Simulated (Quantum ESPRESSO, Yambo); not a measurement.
# A GW run on ZrS2 (P-3m1) in Yambo, with inputs changed

Aim: change inputs of a GW run on ZrS2 (P-3m1) and see what moves.

Main program and level: Yambo 5.3.0; PBE and many-body steps on it, plane waves.

### 1. Set-up

Symmetry: P-3m1, No. 164, trigonal system. Conventional cell: a = 3.691 Å, b = 3.691 Å, c = 6.041 Å, α = 90.00°, β = 90.00°, γ = 120.00°. Nearest to Zr lie 6 S at 2.57 Å. Nearest to S lie 3 Zr at 2.57 Å. Farther neighbours and most contacts between anions are not listed.

Coordinates:

```
Zr S
1.0
     3.69138    0.00000    0.00000
    -1.84569    3.19683    0.00000
     0.00000    0.00000    6.04108
Zr S
1 2
Direct
  0.00000 0.00000 0.00000
  0.66667 0.33333 0.76209
  0.33333 0.66667 0.23791
```

The cell and positions are those that the Materials Project relaxed with its own functionals (PBE, PBE+U or r2SCAN), kept fixed.

### 2. Base

This step: Yambo 5.3.0; G0W0 on PBE, plane waves, norm-conserving pseudopotentials.

G0W0 replaces the xc potential by the self-energy, built once from these orbitals. Only a window of levels is corrected, while the sums run over the empty bands that the input names.

gw2.in reads:

```
HF_and_locXC
gw0
dyson
ppa
em1d
rim_cut
RandQpts= 1000000
RandGvec= 1 RL
EXXRLvcs= 58 Ry
VXCRLvcs= 232 Ry
Chimod= "HARTREE"
% BndsRnXp
 1 | 133 |
%
NGsBlkXp= 10 Ry
% LongDrXp
 1 | 1 | 1 |
%
% GbndRnge
 1 | 133 |
%
DysSolver= "n"
ExtendOut
PPAPntXp= 27.21138 eV
% QPkrange
 1 | 1 | 11 | 14 |
 12 | 12 | 11 | 14 |
%
```

The run is started by

```console
$ OMP_NUM_THREADS=1 mpirun -n 4 yambo -F gw2.in -J gw2 -C gw2 > gw2.log
```

The log of the run:

```text
 Yambo, version 5.3.0

 [02] CORE Variables Setup
 =========================

  [... cell, symmetries and grids as in the set-up ...]

  [02.05] Energies & Occupations
  ==============================

  [X] === General ===
  [X] Electronic Temperature                        :  0.000000  0.000000 [eV K]
  [X] Bosonic    Temperature                        :  0.000000  0.000000 [eV K]
  [X] Finite Temperature mode                       : no
  [X] El. density                                   :  0.33666E+24 [cm-3]
  [X] Fermi Level                                   :  6.440968 [eV]

  [X] === Gaps and Widths ===
  [X] Conduction Band Min                           :  1.069428 [eV]
  [X] Valence Band Max                              :  0.000000 [eV]
  [X] Filled Bands                                  :  12
  [X] Empty Bands                                   :   13  309
  [X] Direct Gap                                    :  1.627830 [eV]
  [X] Direct Gap localized at k                     :  1
  [X] Indirect Gap                                  :  1.069428 [eV]
  [X] Indirect Gap between kpts                     :   1  12
  [X] Last valence band width                       :  1.702108 [eV]
  [X] 1st conduction band width                     :  1.263477 [eV]

 [03] Transferred momenta grid and indexing
 ==========================================

 IBZ Q-points                                      :  24
 BZ  Q-points                                      :  144

 K/Q-points units:
 rlu = crystal or reduced units; cc = cartesian coordinates; iku = interal k-units

 Q [ 1]         [rlu]:  0.000000  0.000000  0.000000
 Q [ 2]         [rlu]:  0.000000  0.000000  0.250000
 Q [ 3]         [rlu]:  0.000000  0.000000 -0.500000
 Q [ 4]         [rlu]: -0.94945E-18  0.16667       0.0000
 Q [ 5]         [rlu]: -0.94945E-18  0.16667      0.25000
 Q [ 6]         [rlu]: -0.94945E-18  0.16667     -0.50000
 Q [ 7]         [rlu]: -0.18989E-17  0.33333       0.0000
 Q [ 8]         [rlu]: -0.18989E-17  0.33333      0.25000
 Q [ 9]         [rlu]: -0.18989E-17  0.33333     -0.50000
 Q [10]         [rlu]:  0.28483E-17 -0.50000       0.0000
     [... 12 further rows ...]
 Q [23]         [rlu]: -0.18989E-17  0.33333     -0.25000
 Q [24]         [rlu]: -0.166667  0.500000 -0.250000

 [04] Coloumb potential Random Integration (RIM)
 ===============================================

  [04.01] RIM initialization
  ==========================

  * Diagonal components only detected *

  8 x (sBL volume)        :  0.028645 [a.u.]
  sBZ random points       :  1000000
  Points outside the sBZ  :   7980387
  RL volume               :  0.515608 [a.u.]
  Integrated volume       :  0.516875 [a.u.]

  [04.02] RIM integrals
  =====================

  Gamma point sphere radius             :  0.055501 [a.u.]
  Points outside the sphere             :   800066
  [Int_sBZ(q=0) 1/q^2]*(Vol_sBZ)^(-1/3) =:  7.696735
                                 should be <:  7.795600

  Summary of Coulomb integrals for non-metallic bands |Q|[au] RIM/Bare

  Q [1] 0.100000E-4 0.987318 * Q [2] 0.137596 0.989928
  Q [4] 0.173344 1.086767 * Q [5] 0.221317 1.046913
  Q [22] 0.221317 1.047704 * Q [3] 0.275193 1.007135
  Q [13] 0.300241 1.031243 * Q [6] 0.325237 1.014072
  Q [14] 0.330269 1.023796 * Q [7] 0.346689 1.023817
  Q [23] 0.372996 1.019603 * Q [8] 0.372996 1.019297
[...]
Q [18] 0.534854 1.009849 * Q [11] 0.537929 1.011170
  Q [12] 0.588359 1.009100 * Q [19] 0.600483 1.009522
  Q [20] 0.616046 1.008866 * Q [21] 0.660538 1.007649

 [WARNING] [Xp] User bands 1-133 break level degeneracy

 [05] Dipoles
 ============

  [05.01] Setup: observables and procedures
  =========================================

  [WARNING] [x,Vnl] slows the Dipoles computation. To neglect it rename the ns.kb_pp file

 [06] Dynamic Dielectric Matrix (PPA)
 ====================================

 [WR./gw2//ndb.pp]---------------------------------------------------------------
  Brillouin Zone Q/K grids (IBZ/BZ)                :   24  144   24  144
  RL vectors                                       :   4559 [WF]
  Coulomb cutoff potential                         : none
  Electronic Temperature                           :  0.000000 [K]
  Bosonic    Temperature                           :  0.000000 [K]
  PPA    diel. fun.  energies                      : Perdew, Burke & Ernzerhof(X)+Perdew, Burke & Ernzerhof(C)
  wavefunctions                                    : Perdew, Burke & Ernzerhof(X)+Perdew, Burke & Ernzerhof(C)
  Global Gauge                                     : length
  X matrix size                                    :  263
  X band range                                     :    1  133
  X e/h energy range                               : -1.000000 -1.000000 [eV]
  X Time ordering                                  : R
  X Hxc Kernel                                     : HARTREE
  X Drude frequency                                :  0.000000  0.000000
  X poles                                          :  100.0000 [o/o]
  RL vectors in the sum                            :   4559
  [r,Vnl] included                                 : yes
  Field direction                                  :  0.577350E-5  0.577350E-5  0.577350E-5
  BZ energy Double Grid                            : no
  BZ energy DbGd points                            : 0
  BZ Q point size factor                           : -1.000000
  X Optical Averaged directions                    : none

 [07] Local Exchange-Correlation + Non-Local Fock
 ================================================

 [VXC] Plane waves :  28651
 [EXS] Plane waves :   3657

 QP @ state[ 1 ] K range:  1  1
 QP @ state[ 1 ] b range:  11  14
 QP @ state[ 2 ] K range:  12  12
 QP @ state[ 2 ] b range:  11  14

 [xc] Functional : Perdew, Burke & Ernzerhof(X)+Perdew, Burke & Ernzerhof(C)
 [xc] LIBXC used to calculate xc functional
  PP Number of Atomic Species                      :  2
  NLCC RL compoments                               :  28651
  PP Number of Atomic Species                      :  2
  NLCC RL compoments                               :  28651

 [xc] E_xc :  -10.44509 [Ha]
      E_xc :  -20.89019 [Ry]

  Local XC kind (lXC) : Perdew, Burke & Ernzerhof(X)+Perdew, Burke & Ernzerhof(C)
  Non-Local XC kind (nlXC) : Hartree-Fock

  Corrections @ K [1] :  [eV]
 <11|nlXC|11> = -15.89455 -0.61223E-17 <11|lXC|11> = -13.58302 -0.47204E-16
 <12|nlXC|12> = -15.71203  0.36290E-17 <12|lXC|12> = -13.26534 -0.18882E-15
 <13|nlXC|13> = -8.614223 -0.19928E-17 <13|lXC|13> = -14.00738  0.37763E-15
 <14|nlXC|14> = -8.614488 -0.33550E-18 <14|lXC|14> = -14.00738  0.000000

  Corrections @ K [12] :  [eV]
 <11|nlXC|11> = -16.12297 -0.12794E-17 <11|lXC|11> = -13.27497  0.14161E-15
 <12|nlXC|12> = -15.89191 -0.60494E-17 <12|lXC|12> = -13.09701  0.37763E-15
 <13|nlXC|13> = -8.304710  0.24199E-17 <13|lXC|13> = -12.90075 -0.94408E-16
 <14|nlXC|14> = -8.705115  0.14086E-18 <14|lXC|14> = -15.29715  0.28323E-15

 [08] Dyson equation: Newton solver
 ==================================

  [08.01] G0W0 (W PPA)
  ====================

  [  GW  ] Bands range     :    1  133
  [GW/PPA] G damping       :  0.100000 [eV]

  QP @ state[ 1 ] K range:  1  1
  QP @ state[ 1 ] b range:  11  14
  QP @ state[ 2 ] K range:  12  12
  QP @ state[ 2 ] b range:  11  14

   Sc/G bands                                       :    1  133
   Sc/G damping                                     :  0.100000 ev
   Sc bands terminator                              : no
   Sx RL components                                 :   3657

   QP @ state[ 1 ] K range                          :  1  1
   QP @ state[ 1 ] b range                          :  11  14
   QP @ state[ 2 ] K range                          :  12  12
   QP @ state[ 2 ] b range                          :  11  14
   GF energies kind                                 : Perdew, Burke & Ernzerhof(X)+Perdew, Burke & Ernzerhof(C)
   GF WF`s kind                                     : Perdew, Burke & Ernzerhof(X)+Perdew, Burke & Ernzerhof(C)
   Xs energies kind                                 : Perdew, Burke & Ernzerhof(X)+Perdew, Burke & Ernzerhof(C)
   Xs WF`s kind                                     : Perdew, Burke & Ernzerhof(X)+Perdew, Burke & Ernzerhof(C)

 [11] Game Over & Game summary
```

Wall time 7.6 min (4 MPI ranks of Arm Neoverse V1, shared host); peak memory 2.2 GiB.

This step gave:

```
G0W0 gap on the points computed              : 2.129 eV
starting gap on the mesh                     : 1.069 eV
k of the valence top                         : 0, 0, 0
k of the conduction bottom                   : 0, -0.5, -0.5
least direct G0W0 gap on the computed points : 2.881 eV
Z at the valence top                         : 0.7726
Z at the conduction bottom                   : 0.7889
```

The gap on the mesh goes from 1.07 eV to 2.13 eV, a correction of +1.06 eV.

### 3. Fewer bands in the self-energy

gw6.in, as its differences from gw2.in of step 2:

```diff
@@ -19,3 +19,3 @@
 % GbndRnge
- 1 | 133 |
+ 1 | 22 |
 %
```

The run is started by

```console
$ OMP_NUM_THREADS=1 mpirun -n 4 yambo -F gw6.in -J gw6,gw2_W -C gw6 > gw6.log
```

The log of the run:

```text
 Yambo, version 5.3.0

 [02] CORE Variables Setup
 =========================

  [... cell, symmetries and grids as in the set-up ...]

  [02.05] Energies & Occupations
  ==============================

  [X] === General ===
  [X] Electronic Temperature                        :  0.000000  0.000000 [eV K]
  [X] Bosonic    Temperature                        :  0.000000  0.000000 [eV K]
  [X] Finite Temperature mode                       : no
  [X] El. density                                   :  0.33666E+24 [cm-3]
  [X] Fermi Level                                   :  6.440968 [eV]

  [X] === Gaps and Widths ===
  [X] Conduction Band Min                           :  1.069428 [eV]
  [X] Valence Band Max                              :  0.000000 [eV]
  [X] Filled Bands                                  :  12
  [X] Empty Bands                                   :   13  309
  [X] Direct Gap                                    :  1.627830 [eV]
  [X] Direct Gap localized at k                     :  1
  [X] Indirect Gap                                  :  1.069428 [eV]
  [X] Indirect Gap between kpts                     :   1  12
  [X] Last valence band width                       :  1.702108 [eV]
  [X] 1st conduction band width                     :  1.263477 [eV]

 [03] Transferred momenta grid and indexing
 ==========================================

 IBZ Q-points                                      :  24
 BZ  Q-points                                      :  144

 K/Q-points units:
 rlu = crystal or reduced units; cc = cartesian coordinates; iku = interal k-units

 Q [ 1]         [rlu]:  0.000000  0.000000  0.000000
 Q [ 2]         [rlu]:  0.000000  0.000000  0.250000
 Q [ 3]         [rlu]:  0.000000  0.000000 -0.500000
[...]
Q [ 8]         [rlu]: -0.18989E-17  0.33333      0.25000
 Q [ 9]         [rlu]: -0.18989E-17  0.33333     -0.50000
 Q [10]         [rlu]:  0.28483E-17 -0.50000       0.0000
     [... 12 further rows ...]
 Q [23]         [rlu]: -0.18989E-17  0.33333     -0.25000
 Q [24]         [rlu]: -0.166667  0.500000 -0.250000

 [04] Coloumb potential Random Integration (RIM)
 ===============================================

 Summary of Coulomb integrals for non-metallic bands |Q|[au] RIM/Bare

 Q [1] 0.100000E-4 0.987318 * Q [2] 0.137596 0.989928
 Q [4] 0.173344 1.086767 * Q [5] 0.221317 1.046913
 Q [22] 0.221317 1.047704 * Q [3] 0.275193 1.007135
[...]
Q [12] 0.588359 1.009100 * Q [19] 0.600483 1.009522
 Q [20] 0.616046 1.008866 * Q [21] 0.660538 1.007649

 [WARNING] [Xp] User bands 1-133 break level degeneracy

 [05] Dipoles
 ============

  [05.01] Setup: observables and procedures
  =========================================

 [06] Dynamic Dielectric Matrix (PPA)
 ====================================

   Sc/G bands                                       :   1  22
   Sc/G damping                                     :  0.100000 ev
   Sc bands terminator                              : no
   Sx RL components                                 :   3657

   QP @ state[ 1 ] K range                          :  1  1
   QP @ state[ 1 ] b range                          :  11  14
   QP @ state[ 2 ] K range                          :  12  12
   QP @ state[ 2 ] b range                          :  11  14
   GF energies kind                                 : Perdew, Burke & Ernzerhof(X)+Perdew, Burke & Ernzerhof(C)
   GF WF`s kind                                     : Perdew, Burke & Ernzerhof(X)+Perdew, Burke & Ernzerhof(C)
   Xs energies kind                                 : Perdew, Burke & Ernzerhof(X)+Perdew, Burke & Ernzerhof(C)
   Xs WF`s kind                                     : Perdew, Burke & Ernzerhof(X)+Perdew, Burke & Ernzerhof(C)

 [11] Game Over & Game summary
```

Elapsed: 27 s, on 4 MPI ranks; peak memory 1.9 GiB.

This step gave:

* G0W0 gap on the points computed: 1.930 eV
* starting gap on the mesh: 1.069 eV
* k of the valence top: 0, 0, 0
* k of the conduction bottom: 0, -0.5, -0.5
* least direct G0W0 gap on the computed points: 2.714 eV
* Z at the valence top: 0.7982
* Z at the conduction bottom: 0.8087

### 4. More bands than the database holds

gw8.in, as its differences from gw6.in of step 3:

```diff
@@ -12,3 +12,3 @@
 % BndsRnXp
- 1 | 133 |
+ 1 | 927 |
 %
@@ -19,3 +19,3 @@
 % GbndRnge
- 1 | 22 |
+ 1 | 927 |
 %
```

The run is started by

```console
$ OMP_NUM_THREADS=1 mpirun -n 4 yambo -F gw8.in -J gw8 -C gw8 > gw8.log
```

The log of the run:

```text
 Yambo, version 5.3.0

 [02] CORE Variables Setup
 =========================

  [... cell, symmetries and grids as in the set-up ...]

  [02.05] Energies & Occupations
  ==============================

  [X] === General ===
  [X] Electronic Temperature                        :  0.000000  0.000000 [eV K]
  [X] Bosonic    Temperature                        :  0.000000  0.000000 [eV K]
  [X] Finite Temperature mode                       : no
  [X] El. density                                   :  0.33666E+24 [cm-3]
  [X] Fermi Level                                   :  6.440968 [eV]

  [X] === Gaps and Widths ===
  [X] Conduction Band Min                           :  1.069428 [eV]
  [X] Valence Band Max                              :  0.000000 [eV]
  [X] Filled Bands                                  :  12
  [X] Empty Bands                                   :   13  309
  [X] Direct Gap                                    :  1.627830 [eV]
  [X] Direct Gap localized at k                     :  1
  [X] Indirect Gap                                  :  1.069428 [eV]
  [X] Indirect Gap between kpts                     :   1  12
  [X] Last valence band width                       :  1.702108 [eV]
  [X] 1st conduction band width                     :  1.263477 [eV]

 [03] Transferred momenta grid and indexing
 ==========================================

 IBZ Q-points                                      :  24
 BZ  Q-points                                      :  144

 K/Q-points units:
 rlu = crystal or reduced units; cc = cartesian coordinates; iku = interal k-units

 Q [ 1]         [rlu]:  0.000000  0.000000  0.000000
 Q [ 2]         [rlu]:  0.000000  0.000000  0.250000
 Q [ 3]         [rlu]:  0.000000  0.000000 -0.500000
[...]
Q [ 8]         [rlu]: -0.18989E-17  0.33333      0.25000
 Q [ 9]         [rlu]: -0.18989E-17  0.33333     -0.50000
 Q [10]         [rlu]:  0.28483E-17 -0.50000       0.0000
     [... 12 further rows ...]
 Q [23]         [rlu]: -0.18989E-17  0.33333     -0.25000
 Q [24]         [rlu]: -0.166667  0.500000 -0.250000

 [04] Coloumb potential Random Integration (RIM)
 ===============================================

  [04.01] RIM initialization
  ==========================

  * Diagonal components only detected *

  8 x (sBL volume)        :  0.028645 [a.u.]
  sBZ random points       :  1000000
  Points outside the sBZ  :   7980387
  RL volume               :  0.515608 [a.u.]
  Integrated volume       :  0.516875 [a.u.]

  [04.02] RIM integrals
  =====================

  Gamma point sphere radius             :  0.055501 [a.u.]
  Points outside the sphere             :   800066
  [Int_sBZ(q=0) 1/q^2]*(Vol_sBZ)^(-1/3) =:  7.696735
                                 should be <:  7.795600

[ERROR] STOP signal received while in[05.01] Setup: observables and procedures
[ERROR] Error in parallel wf distribution (Dipole ic)
```

It took 3.4 s on 4 MPI ranks; peak memory 1 GiB.

The run stopped with an error after 3.4 s.

The program's words: [ERROR] STOP signal received while in[05.01] Setup: observables and procedures [ERROR] Error in parallel wf distribution (Dipole ic)

The fault put into this input: more bands than the database holds.

### 5. The runs together

Times are wall times on 4 MPI ranks of Arm Neoverse V1, shared host, good to a factor of about two.

```tsv
run	mesh	bands	screening cutoff (eV)	DFT gap (eV)	gap on the mesh (eV)	direct (eV)	time
base	6×6×4	133	136.1	1.069	2.129	2.881	7.6 min
fewer bands in the self-energy	6×6×4	22	136.1	1.069	1.930	2.714	27 s
```

### 6. What came out

* base: 2.129 eV
* fewer bands in the self-energy: 1.930 eV
* known limits: not at the basis limit; no spin-orbit coupling

In words: Fewer bands in the self-energy: −0.199 eV against base (keys changed: GbndRnge). Bands and cutoff are finite, so the gap is not at the basis limit. The miss can reach some tenths of an eV and take either sign; the mesh is an error of its own. In the G0W0 runs levels were corrected at 2 k points alone, so a gap called «on the mesh» is the least over those, and an edge elsewhere would be missed. The many-body steps are scalar-relativistic: spin-orbit coupling is not in them.

[Paths, hosts, dates, memory and timing lines, banners, echoed tables and standing remarks are left out of the program output.]

[Logs are printed without paths, hosts, clocks, repeated set-up lines and the standing remarks that a program may print on its own settings, such as how far it seeks lower states.]

[Runs of the session that timed out or met a known fault of the program may be left out.]

[Hosts, paths, dates, database ids (printed as entryN), source tags and the programs' standing remarks are cut or masked in the printed files.]

[This study's Quantum ESPRESSO runs used version 7.5.]
